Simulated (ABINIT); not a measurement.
Related calculations, starting from AlPO4 (P6_3mc).

Symmetry: P6_3mc, No. 186, hexagonal system. The conventional cell has a = 5.286 Å, b = 5.286 Å, c = 8.629 Å, α = 90.00°, β = 90.00°, γ = 120.00°. Nearest to Al lie 4 O at 1.72 Å. P has 4 O at 1.51 Å nearest. Nearest to O lie 1 P at 1.51 Å and 1 Al at 1.72 Å. Nearest to O lie 1 P at 1.51 Å and 1 Al at 1.72 Å. Farther neighbours and most contacts between anions are not listed.

```
Al P O
1.0
     5.28604    0.00000    0.00000
    -2.64302    4.57784    0.00000
     0.00000    0.00000    8.62942
Al P O
2 2 8
Direct
  0.33333 0.66667 0.06195
  0.66667 0.33333 0.56195
  0.66667 0.33333 0.93699
  0.33333 0.66667 0.43699
  0.02146 0.51073 0.49543
  0.51073 0.02146 0.99543
  0.97854 0.48927 0.99543
  0.33333 0.66667 0.26155
  0.66667 0.33333 0.76155
  0.48927 0.51073 0.49543
  0.48927 0.97854 0.49543
  0.51073 0.48927 0.99543
```

The cell and positions are those that the Materials Project relaxed with its own functionals (PBE, PBE+U or r2SCAN), kept fixed.

G0W0 on LDA (3×3×2 mesh, Godby-Needs plasmon pole), bands and screening cutoff raised together. Program: ABINIT 10.8.3.

| run | 1000 / bands | G0W0 gap (eV) |
| --- | --- | --- |
| 485 bands, screening to 201.4 eV | 2.062 | 8.484 |
| 344 bands, screening to 157 eV | 2.907 | 8.397 |
| 242 bands, screening to 120.8 eV | 4.132 | 8.316 |
| 168 bands, screening to 90.6 eV | 5.952 | 8.253 |
| 88 bands, screening to 50.3 eV | 11.36 | 8.607 |

**Question.** Fit the values against 1000 / bands by a straight line and predict the withheld run, 121 bands, screening to 68.6 eV (1000 / bands = 8.264). How good is the prediction?

Least squares: the means are x = 5.283 and y = 8.411 eV; Σ(x − x̄)(y − ȳ) = 0.9935 and Σ(x − x̄)² = 54.77, so the slope is 0.01814.

G0W0: 8.316 +0.01814 x eV, with an r.m.s. residual of 0.109 eV. It predicts 8.465 eV; the run gave 8.331 eV, a miss of −0.134 eV, 38 % of the range of the series. The form is too simple for this series: the cheapest rung is not yet where the law holds.

With all rows in place the slope between neighbours lies between -0.1029 and +0.08906, so the series is no line and its intercept is not to be trusted.

Limits: not at the basis limit; coarse k mesh.

Wall times in the study that this comes from, which may hold more runs than are used here (ABINIT, LDA, AlPO4, 12 atoms, k-mesh 3×3×2, cutoff 36 Ha), on shared hosts:

| run | bands | screening cutoff | frequencies | hardware | wall time |
| --- | --- | --- | --- | --- | --- |
| SCF | – | – | – | 6 MPI ranks of Arm Neoverse V1 | 45 s |
| states at fixed density | 533 | – | – | 6 MPI ranks of Arm Neoverse V1 | 14 min |
| screening | 88 | 1.9 Ha | plasmon pole | 8 MPI ranks of Arm Neoverse V1 | 42 s |
| G0W0 self-energy | 88 | 1.9 Ha | plasmon pole | 8 MPI ranks of Arm Neoverse V1 | 6.2 s |
| screening | 121 | 2.5 Ha | plasmon pole | 8 MPI ranks of Arm Neoverse V1 | 72 s |
| G0W0 self-energy | 121 | 2.5 Ha | plasmon pole | 8 MPI ranks of Arm Neoverse V1 | 8.6 s |
| screening | 168 | 3.3 Ha | plasmon pole | 8 MPI ranks of Arm Neoverse V1 | 1.9 min |
| G0W0 self-energy | 168 | 3.3 Ha | plasmon pole | 8 MPI ranks of Arm Neoverse V1 | 13 s |
| screening | 242 | 4.4 Ha | plasmon pole | 8 MPI ranks of Arm Neoverse V1 | 3.6 min |
| G0W0 self-energy | 242 | 4.4 Ha | plasmon pole | 8 MPI ranks of Arm Neoverse V1 | 33 s |
| screening | 344 | 5.8 Ha | plasmon pole | 8 MPI ranks of Arm Neoverse V1 | 7.1 min |
| G0W0 self-energy | 344 | 5.8 Ha | plasmon pole | 8 MPI ranks of Arm Neoverse V1 | 91 s |
| screening | 485 | 7.4 Ha | plasmon pole | 8 MPI ranks of Arm Neoverse V1 | 16 min |
| G0W0 self-energy | 485 | 7.4 Ha | plasmon pole | 8 MPI ranks of Arm Neoverse V1 | 4.2 min |

Each time is that of one step. Some steps read the files of earlier runs, which need not all be listed here.

[Paths, hosts, dates, memory and timing lines, banners, echoed tables and standing remarks are left out of the program output.]

[Logs are printed without paths, hosts, clocks, repeated set-up lines and the standing remarks that a program may print on its own settings, such as how far it seeks lower states.]

[Runs of the session that timed out or met a known fault of the program may be left out.]

[Hosts, paths, dates, database ids (printed as entryN), source tags and the programs' standing remarks are cut or masked in the printed files.]

[G0W0 gaps are taken among the corrected bands and points alone; a level outside them can change the order at an edge.]

[Where the unnamed code stands beside ABINIT at settings called matched, ABINIT's density can come from a denser mesh and the files from another edition; pairs whose starting gaps differed by over 0.03 eV were left out, so agreement reads better than it is.]
